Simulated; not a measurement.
# V_Ga (−1) in a 54-atom cell of GaP (F-43m)

Wanted: the geometry of V_Ga at charge −1 in GaP (F-43m), and the states that it brings. We take a cell of 54 host atoms with 1 Ga taken out.

Calculated with an electronic-structure code; plane-wave PAW DFT, r2SCAN and HSE06; relaxation and single points of a defect supercell at fixed charge in a uniform background.

## (1) Starting point

The cell holds 53 atoms: 26 Ga and 27 P. Cell: a = 11.565 Å, b = 11.565 Å, c = 11.565 Å, α = 60.0°, β = 60.0°, γ = 60.0°. It derives from GaP (space group F-43m). Nearest the centre at fractional (0.667, 0.333, 0.667): P28 at 2.36 Å, P24 at 2.36 Å, P40 at 2.36 Å, P22 at 2.36 Å, Ga41 at 3.85 Å, Ga37 at 3.85 Å, Ga43 at 3.85 Å, Ga5 at 3.85 Å. The cell carries charge −1.

Coordinates:

```xyz
53
Lattice="0.0000 8.1774 8.1774 8.1774 0.0000 8.1774 8.1774 8.1774 0.0000" Properties=species:S:1:pos:R:3 pbc="T T T"
Ga    0.0000    0.0000    0.0000
P     4.0887    4.0887    4.0887
Ga    2.7258    2.7258    0.0000
P     6.8145    6.8145    4.0887
Ga    5.4517    5.4517    0.0000
P     9.5404    9.5404    4.0887
Ga    2.7258    0.0000    2.7258
P     6.8145    4.0887    6.8145
Ga    5.4516    2.7258    2.7258
P     9.5403    6.8145    6.8145
Ga    8.1774    5.4517    2.7258
P    12.2662    9.5404    6.8145
Ga    5.4517    0.0000    5.4517
P     9.5404    4.0887    9.5404
Ga    8.1774    2.7258    5.4517
P    12.2662    6.8145    9.5404
Ga   10.9033    5.4517    5.4517
P    14.9920    9.5404    9.5404
Ga    0.0000    2.7258    2.7258
P     4.0887    6.8145    6.8145
Ga    2.7258    5.4516    2.7258
P     6.8145    9.5403    6.8145
Ga    5.4517    8.1774    2.7258
P     9.5404   12.2662    6.8145
Ga    2.7258    2.7258    5.4516
P     6.8145    6.8145    9.5403
Ga    5.4516    5.4516    5.4516
P     9.5403    9.5403    9.5403
Ga    8.1774    8.1774    5.4516
P    12.2662   12.2662    9.5403
Ga    5.4517    2.7258    8.1774
P     9.5404    6.8145   12.2662
Ga    8.1774    5.4516    8.1774
P    12.2662    9.5403   12.2662
Ga   10.9033    8.1774    8.1774
P    14.9920   12.2662   12.2662
Ga    0.0000    5.4517    5.4517
P     4.0887    9.5404    9.5404
Ga    2.7258    8.1774    5.4517
P     6.8145   12.2662    9.5404
Ga    5.4517   10.9033    5.4517
P     9.5404   14.9920    9.5404
Ga    2.7258    5.4517    8.1774
P     6.8145    9.5404   12.2662
Ga    5.4516    8.1774    8.1774
P     9.5403   12.2662   12.2662
P    12.2662   14.9920   12.2662
Ga    5.4517    5.4517   10.9033
P     9.5404    9.5404   14.9920
Ga    8.1774    8.1774   10.9033
P    12.2662   12.2662   14.9920
Ga   10.9033   10.9033   10.9033
P    14.9920   14.9920   14.9920
```

The host's dielectric constants go in as inputs: 10.68 for the electrons alone, 12.72 with the ions, computed on the host (DFPT, PBEsol).

The cell's shortest repeat is 11.6 Å.

The total moment is held at 2 μB.

## (2) Relaxation, r2SCAN

Each atom starts 0.05 Å or so off its site in a random direction: a symmetric start keeps its symmetry, and would miss off-centre moves and Jahn–Teller distortions. Forces are taken on a 2×2×2 shifted mesh. The cell holds 1 electron more than the neutral one, with a uniform background that keeps it neutral on the whole. The moment is locked at 2 μB to get this spin state; other moments, where tried, are runs of their own.

Input file qm1_M2.relax/input.yaml:

```yaml
crystal:
  lattice:
    - [0.0, 2.7258125, 2.7258125]
    - [2.7258125, 0.0, 2.7258125]
    - [2.7258125, 2.7258125, 0.0]
  atoms:
    - { symbol: Ga, position: [0.0, 0.0, 0.0] }
    - { symbol: P, position: [0.75, 0.75, 0.75] }
  supercell: [3, 3, 3]
  defects: [{ vacancy: 46 }]
total_charge: -1
basis:
  ecutwfc: 500
  xc_grid: 2
hamiltonian:
  xc: r2scan
  pseudopotentials: { kind: paw, paw: { folder: soft_1 } }
kpoints:
  mp_grid: { grid: [2, 2, 2], shift: [0.5, 0.5, 0.5] }
magnetization:
  spin_polarized: true
  initial_magnetization: 2
  spin_locking: { lock_magnetization: hard }
scf:
  occupations: { method: fixed }
  max_iter: 60
output:
  forces: true
  charged_corrections:
    epsilon: 10.68
    static_epsilon: 12.72
    defect_position: [0.666667, 0.333333, 0.666667]
relax:
  f_tol: 0.02
  max_steps: 60
  random_displacement: { amplitude: 0.05, seed: 2687 }
checkpoint:
  write: "../qm1_M2.relax.run"
  compress: false
  write_wavefunctions: true
  write_every: 100000
```

Run with:

```sh
$ dft run input.yaml --threads 32 --pin off --max-ram 84787MiB --backend cuda --events-out ev --progress --plain --runs-dir out --max-vram 78GiB
```

Numbers of over 12 decimals in the logs are rounded to 6 here.

Output:

```text
[... repeated set-up lines and file paths are left out, and long positions are rounded to six places ...]
Warning: This run holds its total moment fixed (magnetization.spin_locking.lock_magnetization: hard) and mixes its density by anderson or broyden (scf.mixing.algorithm, typed or taken by auto). [...]
Engine: dft, aarch64-unknown-linux-gnu
Pseudopotentials: kind: paw
Pseudopotential: Ga, paw, valence charge 13, recommended cutoff 500 eV (meta_gga), soft_1/Ga.paw
Pseudopotential: P, paw, valence charge 5, recommended cutoff 500 eV (meta_gga), soft_1/P.paw
Functional definition: r2SCAN
  parameter k0 = 0.174
  parameter k1 = 0.065
  parameter a1 = 4.9479
  exchange = r2scan_x(k0 = k0, k1 = k1, a1 = a1)
  correlation = r2scan_c
[...]
Crystal: 53 atoms, lattice volume = 1093.658 Å³
Basis set: ecut = 500 eV, 27725 PW (Γ), exchange–correlation on 180×180×180 points (8 copies of the dense FFT grid, shifted against one another)
Bands: 291, of which v1, the nominal top of the filled ones, is band 237 counted from 1 (236 counted from 0)
Symmetry: 1 space group operations
k-points: 4 of 8 (time reversal used)
Non-local potential: Ga, projectors of the file, l = 0: 2, l = 1: 2, l = 2: 3, l = 3: 1
Non-local potential: P, projectors of the file, l = 0: 2, l = 1: 2, l = 2: 1
PAW form: soft (Blöchl's): semilocal exchange-correlation on the pseudo side does not see the compensation charge
PAW frozen core: Ga, regenerated for the run's functional (the file was generated under x = pbe(κ = 0.804, μ = 0.219515), c = pbe(β = 0.066725))
PAW frozen core: P, regenerated for the run's functional (the file was generated under x = pbe(κ = 0.804, μ = 0.219515), c = pbe(β = 0.066725))
PAW one-centre angular grid: Ga, 590 points (default); XC on 160 Gauss nodes
PAW one-centre angular grid: P, 302 points (default); XC on 160 Gauss nodes
Initial density: superposition of atomic densities (chi_scale 0.1, normalization cell)
Starting moments: Σ|m| = 2 μB on 53 of 53 sites
Initial wavefunctions: pseudopotential atomic-orbital guess
[...]
Functional: x = r2scan, c = r2scan; τ floored in thin density (d = 2e-4 eV/Å³)
SCF iter   1: F=—  HF=-119060.869906 eV  |Δ(HF+E_count)|=         —  Δρ=2.32e-2 (↑2.30e-2 ↓2.32e-2)  dr2=2.27e1  dr2_τ=1.34e-1  dr2_m=1.47e-1  M=2.000 μB ∫|m|=2.036 μB  Hψ=7686
preconditioner: auto → Resta (q_TF=auto, 2.373 Å⁻¹)  ε∞=4.1  [insulator: Δε(μ)=0.208 eV  Ē_g=13.875 eV  n_scr=258 (ndim 8)  ℏωp=24.4 eV  f_vac=0.000  ε∞_Penn≈4.1]
spin=Collinear: Resta preconditioning applied to the charge; magnetization (m = ρ↑ − ρ↓) channel mixes plain (no charge-response kernel on spin).
SCF iter   2: F=—  HF=-119059.993740 eV  |Δ(HF+E_count)|=   8.76e-1  Δρ=1.77e-2 (↑1.77e-2 ↓1.73e-2)  dr2=1.11e1  dr2_τ=1.50e-2  dr2_m=6.77e-3  M=2.000 μB ∫|m|=2.302 μB  Hψ=2604  κ⁻¹=1.0e0(r=1)
[...]
SCF iter  13: F=-119060.712828 eV  HF=-119060.712827 eV  |Δ(HF+E_count)|=   3.62e-6  Δρ=5.88e-6 (↑5.26e-6 ↓5.88e-6)  dr2=7.22e-7  dr2_τ=3.51e-9  dr2_m=2.10e-8  M=2.000 μB ∫|m|=2.230 μB  Hψ=6196
SCF 1 converged in 13 iterations: F = -119060.712828 eV  dr2 = 7.22e-7
  greatest PAW one-centre occupation: 0.993 electrons in one spin orbital (limit 2), on the Ga atom at site 49 (counted from 0), in its partial waves of l = 2
relax step   1: F+E_penalty+E_count = -119060.71282824 eV  Δ(F+E_penalty+E_count) = +0.000e0 eV  max|allowed force component| = 9.659e-1 eV/Å  Δτ_max = 0.0000 Å  (13 SCF iters, dr2 threshold 1.00e-5 eV, accepted)
[... the SCF cycles and remarks between the steps are left out from here to the last step ...]
relax step   2: F+E_penalty+E_count = -119061.56361660 eV  Δ(F+E_penalty+E_count) = -8.508e-1 eV  max|allowed force component| = 3.598e-1 eV/Å  Δτ_max = 0.1550 Å  (8 SCF iters, dr2 threshold 5.83e-5 eV, accepted)
relax step   3: F+E_penalty+E_count = -119061.66664912 eV  Δ(F+E_penalty+E_count) = -1.030e-1 eV  max|allowed force component| = 2.083e-2 eV/Å  Δτ_max = 0.0490 Å  (8 SCF iters, dr2 threshold 8.09e-6 eV, accepted)
[...]
SCF 4 converged in 9 iterations: F = -119061.667403 eV  dr2 = 1.60e-8
relax step   4: F+E_penalty+E_count = -119061.66740296 eV  Δ(F+E_penalty+E_count) = -7.538e-4 eV  max|allowed force component| = 6.838e-3 eV/Å  Δτ_max = 0.0130 Å  (9 SCF iters, accepted)
[...]
SCF iter   2: F=-119061.667403 eV  HF=-119061.667403 eV  |Δ(HF+E_count)|=   7.25e-9  Δρ=4.58e-7 (↑4.40e-7 ↓4.58e-7)  dr2=9.52e-9  dr2_τ=3.43e-11  dr2_m=2.44e-11  M=2.000 μB ∫|m|=2.193 μB  Hψ=4926
SCF 5 converged in 2 iterations: F = -119061.667403 eV  dr2 = 9.52e-9
[...]
NSCF: frozen V_eff on 4 k-points
the band table was solved once a step of the walk had ended and its energy, with any forces and stress, was formed, with the checks that follow a solve (8400 applications of the Hamiltonian). They found nothing against the state; [...]
SCF converged after 2 iterations
Stability not checked: this state was not tested for a lower state beside it, because the mixer in use, unlike msr1, does not test its closes by its own steps (another_mixer; see scf.mixing.algorithm and scf.lower_state_search)
Magnetization: 2.0000 μB (238.0000 up, 236.0000 down)
Absolute magnetization: 2.1953 μB (∫|ρ↑−ρ↓|, with the PAW one-centre terms)
Spin contamination: 0.0145 ħ² per cell (⟨S²⟩ above its minimum at these occupations)
Per-site moments (μB) at R_I (Å): [(-7.483584757200658e-5, 0.973877), (0.048281, 0.973842), (-8.97934983321647e-6, 0.974028), [... 6 left out ...]
Free energy (F): -119061.667403 eV
Harris-Foulkes:  -119061.667403 eV  (|F-HF|=6.45e-9)
Internal energy: -119061.667403 eV  (E = F + TS)
E sigma→0 (E₀):  -119061.667403 eV
Fermi energy:    6.729223 (↑ 6.665638, ↓ 6.729223) eV
--- Per-component energies (eV) ---
  E_band       = -1866.576900
  E_kinetic    = 4750.029736
  E_local      = -44740.170990  (includes V_loc(G=0)·N_el)
  E_nonlocal   = -1502.256269
  E_hartree    = 26970.203763
  E_xc         = -3339.866283
  E_vxc        = -3271.356689  (∫ρ·V_xc dr)
  E_paw        = -67464.785106  (= ΣΔE_a)
  E_vpaw       = -11200.221139  (= ΣTr[D̂ρ^β])
  E_aug_tail   = 0.000802  (compensation charges beyond the density's cutoff)
  E_vtau       = 156.990189  (kinetic-family band-sum trace: ∫τ·v_τ [+ j·A + Jᵃ·Aᵃ] dr)
  E_ewald      = -33715.390617
  E_core_change = -19.432439  (= ΣΔE_core)
  E_smearing   = -0.000000  (= −TS)
  E_closure    = -0.000000  (closes the sum)
  E_deformation_potential = -13.184828  (in the stress; not in F)
  Σ components = -119061.667403   (vs F -119061.667403, Δ=0.00e0)
--- Forces (eV/Å), atoms counted from 1 ---
  atom   1  Ga    -0.00001296    -0.00024038    -0.00008606
  atom   2  P     -0.00042745    -0.00046981     0.00132864
  [... 2 atoms left out ...]
  atom   5  Ga     0.00349937    -0.00313006     0.00548275
  [... 1 atom left out ...]
  [... 47 more lines of this table ...]
  max |Σ_I F_I| component: 1.68e-4 eV/Å
--- Charged-cell corrections in eV (Makov–Payne, q = -1.000 e, ε = 12.720) ---
  F (periodic)     = -119061.667403  (uncorrected; the corrections below are reported, never added to it)
  E_corr1          = +0.158677  (monopole, q²α_M/2εL)
  F Makov-Payne    = -119061.508726  (F + E_corr1; no measured alignment; for a localised charge, not one spread in a band: unchecked)
  no potential alignment in this run, which stands beside a crystal: run the host's input off dft write-host-input, and read the two finished runs by dft place-levels (neither reads a slab, a wire or a sheet, whose cell leaves a vacuum)
--- Band table (eV; the first three rows and the last of 8) ---
  k-point 0 ↑: bands = ["-8.5241", "-8.5215", "-8.5215", "-8.5097", "-8.5064", "-8.5024", "-8.5023", "-8.4863", "-8.4863", "-8.4822", [... rest cut ...]
  k-point 1 ↑: bands = ["-8.5268", "-8.5225", "-8.5219", "-8.5118", "-8.5045", "-8.5026", "-8.5019", "-8.4867", "-8.4854", "-8.4817", [... rest cut ...]
--- Relaxed structure (4 steps of the walk, 4 accepted, 0 SCFs on fresh bases) ---
  F+E_penalty+E_count = -119061.66740296 eV   max|allowed force component| = 6.838e-3 eV/Å
  atoms:
    - { symbol: Ga, position: [-0.000707, 0.000809, -0.000373] }
    - { symbol: P, position: [0.249561, 0.250438, 0.249926] }
    [... 2 atoms left out ...]
    - { symbol: Ga, position: [-0.002784, 0.005783, 0.665414] }
    [... 1 atom left out ...]
  [... 47 more lines of this table ...]
```

It took 16 s on 1 × NVIDIA GB200 with 32 threads of Arm Neoverse V2, shared host; peak memory 4.9 GiB.

Relaxation path:

```csv
step,energy less that of the first step (eV),largest force component (eV/Å)
1,0.0000,0.9659
2,-0.8508,0.3598
3,-0.9538,0.0208
4,-0.9546,0.0068
```

The atoms that moved most (Å, from the sites as typed, ahead of the random displacement, the mean shift of all atoms taken out):

```csv
atom,dx,dy,dz,length
P28,-0.057,0.058,-0.056,0.099
P24,-0.054,-0.055,0.057,0.096
P40,0.056,-0.055,-0.054,0.095
P22,0.049,0.048,0.049,0.084
Ga35,-0.035,0.036,0.025,0.056
Ga52,-0.034,-0.026,-0.035,0.055
Ga37,0.025,-0.034,0.035,0.055
Ga50,0.024,0.035,-0.034,0.055
```

The largest force component ends at 0.0068 eV/Å, within the tolerance of 0.02 eV/Å. The energy fell by 0.95 eV, counted from the randomly displaced start.

The atoms nearest to the centre after the run:

```csv
atom,distance (Å)
P28,2.263
P40,2.264
P24,2.267
P22,2.274
Ga9,3.805
Ga50,3.805
Ga5,3.805
Ga37,3.807
Ga35,3.807
Ga45,3.807
Ga11,3.807
Ga41,3.808
Ga52,3.808
Ga25,3.809
Ga29,3.810
Ga43,3.810
```

## (3) Single point

This run also reports how far each state near the gap is spread, and the spin density at the nuclei.

Input file qm1_M2.semi/input.yaml:

```yaml
crystal:
  checkpoint: "../qm1_M2.relax.run"
  host: checkpoint
total_charge: -1
basis:
  ecutwfc: 500
  xc_grid: 2
hamiltonian:
  xc: r2scan
  pseudopotentials: { kind: paw, paw: { folder: soft_1 } }
kpoints:
  mp_grid: { grid: [2, 2, 2], shift: [0.5, 0.5, 0.5] }
magnetization:
  spin_polarized: true
  initial_magnetization: 2
  spin_locking: { lock_magnetization: hard }
scf:
  occupations: { method: fermi_dirac, width: 0.01 }
  max_iter: 60
output:
  forces: true
  charged_corrections:
    epsilon: 10.68
    static_epsilon: 12.72
    defect_position: [0.666667, 0.333333, 0.666667]
  eigenvalues: true
  eigenstates: { localisation: true }
  efg: {}
checkpoint:
  read: "../qm1_M2.relax.run"
  write: "../qm1_M2.semi.run"
  compress: false
  write_wavefunctions: false
  write_every: 100000
```

Output:

```text
[...]
crystal.checkpoint: the structure is that of <dir>, a `relax` run, at its step 4: its result, under r2scan at a charge of -1 e; 53 atoms read, 0 with a starting moment; crystal.structure_sha256 for this input is
[...]
device memory: the entry about to start is reckoned to put 24.6 GiB on a device that reports 117.0 GiB free (of which the cap on the GPU budget leaves the run 78.0 GiB)
GPU FFT provider: cuFFT
GPU libraries: cuBLAS 13.8.1, cuFFT 12.4.0, cuSOLVER 12.3.2
GPU matrix products: emulated (plane waves: as basis.precision tells), large ones in fixed point in workspaces of 1.00 GiB
Crystal: 53 atoms, lattice volume = 1093.658 Å³
Basis set: ecut = 500 eV, 27725 PW (Γ), exchange–correlation on 180×180×180 points (8 copies of the dense FFT grid, shifted against one another)
Bands: 291, of which v1, the nominal top of the filled ones, is band 237 counted from 1 (236 counted from 0)
Symmetry: 1 space group operations
[...]
k-points: 4 of 8 (time reversal used)
[...]
Stability of the state it starts from, as read at its close in the collinear treatment: not read, because the mixer in use, unlike msr1, does not test its closes by its own steps (another_mixer); its run was given moments
Starting moments: Σ|m| = 2 μB on 53 of 53 sites; this step starts from the density that it was given
[...]
GPU buffer pool allocated for 729000 grid points (all kernels)
GPU transforms: local potential and band sums: pruned to the plane-wave sphere, on 90×90×90
[...]
iter 1 solved again at ethr=2.08e-12 eV; its pass at ethr=3.10e-3 eV (dr2=9.84e-9 eV) is discarded
[...]
SCF iter   2: F=-119061.667403 eV  HF=-119061.667403 eV  |Δ(HF+E_count)|=   4.15e-9  Δρ=3.42e-7 (↑3.42e-7 ↓3.42e-7)  dr2=5.26e-9  dr2_τ=1.89e-11  dr2_m=1.00e-12  M=2.000 μB ∫|m|=2.193 μB  Hψ=3993
SCF 1 converged in 2 iterations: F = -119061.667403 eV  dr2 = 5.26e-9
[...]
this state was not tested for a lower state beside it, because the mixer in use, unlike msr1, does not test its closes by its own steps (another_mixer; see scf.mixing.algorithm and scf.lower_state_search)
SCF converged after 2 iterations
Magnetization: 2.0000 μB (238.0000 up, 236.0000 down)
Absolute magnetization: 2.1953 μB (∫|ρ↑−ρ↓|, with the PAW one-centre terms)
[...]
Per-site moments (μB) at R_I (Å): [(-7.484118894486591e-5, 0.973877), (0.048281, 0.973842), (-8.982468112258515e-6, 0.974028), [... 6 left out ...]
Free energy (F): -119061.667403 eV
[...]
Internal energy: -119061.667401 eV  (E = F + TS)
E sigma→0 (E₀):  -119061.667402 eV
Entropy (-TS):   -0.000002 eV (-0.000 meV/atom)
Fermi energy:    6.832326 (↑ 7.684153, ↓ 6.832309) eV
[...]
--- Forces (eV/Å), atoms counted from 1 ---
  atom   1  Ga    -0.00001489    -0.00023850    -0.00008673
  atom   2  P     -0.00042756    -0.00046949     0.00132827
  [... 2 atoms left out ...]
  atom   5  Ga     0.00349577    -0.00312850     0.00548048
  [... 1 atom left out ...]
  [... 47 more lines of this table ...]
  max |Σ_I F_I| component: 1.74e-4 eV/Å
--- PAW observables at the nuclei: V_zz in 10²¹ V/m², potentials from the cell's mean, atoms counted from 1 ---
  [...]
--- Charged-cell corrections in eV (Makov–Payne, q = -1.000 e, ε = 10.680 of the electrons, 12.720 with the ions) ---
[...]
E_corr1          = +0.188986  (monopole, q²α_M/2εL)
  F Makov-Payne    = n/a  (the rows are of the electrons' constant alone; dft place-levels tells what screens the charge)
[...]
--- Band table (eV; the first three rows and the last of 8) ---
[...]
```

Elapsed: 6.7 s, on 1 × NVIDIA GB200 with 32 threads; peak memory 3.3 GiB.

States next to the filling edge at the first k-point, on the run's own zero (eigenstates.tsv). The participation number counts the atoms that a state is spread over, of 53; bands count from 0.

```csv
spin,band,energy (eV),occupation,participation,largest share on,share
down,230,5.717,1.00,39.0,P28,0.04
down,231,5.900,1.00,36.5,P22,0.05
down,232,5.900,1.00,36.5,P22,0.05
down,233,6.335,1.00,36.0,P47,0.05
down,234,6.335,1.00,36.0,P40,0.05
down,235,6.729,1.00,4.7,P22,0.44
down,236,7.160,0.00,6.6,P24,0.30
down,237,7.162,0.00,6.6,P40,0.33
down,238,8.741,0.00,47.5,Ga3,0.03
down,239,8.818,0.00,51.3,P8,0.03
down,240,8.818,0.00,51.3,Ga1,0.03
up,232,5.843,1.00,35.8,P42,0.05
up,233,6.152,1.00,6.3,P22,0.37
up,234,6.173,1.00,22.8,P24,0.12
up,235,6.174,1.00,22.8,P28,0.15
up,236,6.665,1.00,16.8,P24,0.16
up,237,6.666,1.00,16.8,P28,0.18
up,238,8.723,0.00,48.3,Ga21,0.03
up,239,8.800,0.00,51.6,P8,0.03
up,240,8.800,0.00,51.6,Ga1,0.03
up,241,8.870,0.00,50.3,Ga13,0.03
up,242,9.102,0.00,41.9,Ga33,0.03
```

Under r2SCAN at the first k-point of a 2×2×2 shifted mesh, the highest filled state is spin down, spread over 5 of 53 atoms, and the lowest empty one, 0.43 eV above it, is spin down, spread over 7 of 53 atoms.

The largest moments in the atoms' spheres: P40 0.20, P28 0.20, P24 0.20, P22 0.19, P2 0.05, P16 0.05 μB.

[end of part 1 of 2]

[Logs are printed without paths, hosts, clocks, repeated set-up lines and the standing remarks that a program may print on its own settings, such as how far it seeks lower states.]

[Hosts, paths, dates, database ids (printed as entryN), source tags and the programs' standing remarks are cut or masked in the printed files.]

[A defect's name tells the site on which it was built; relaxed atoms can leave that site.]

[For some hosts the program warned that the k-mesh of the response run may be too coarse for force constants and the static dielectric constant; such warnings are not shown here.]
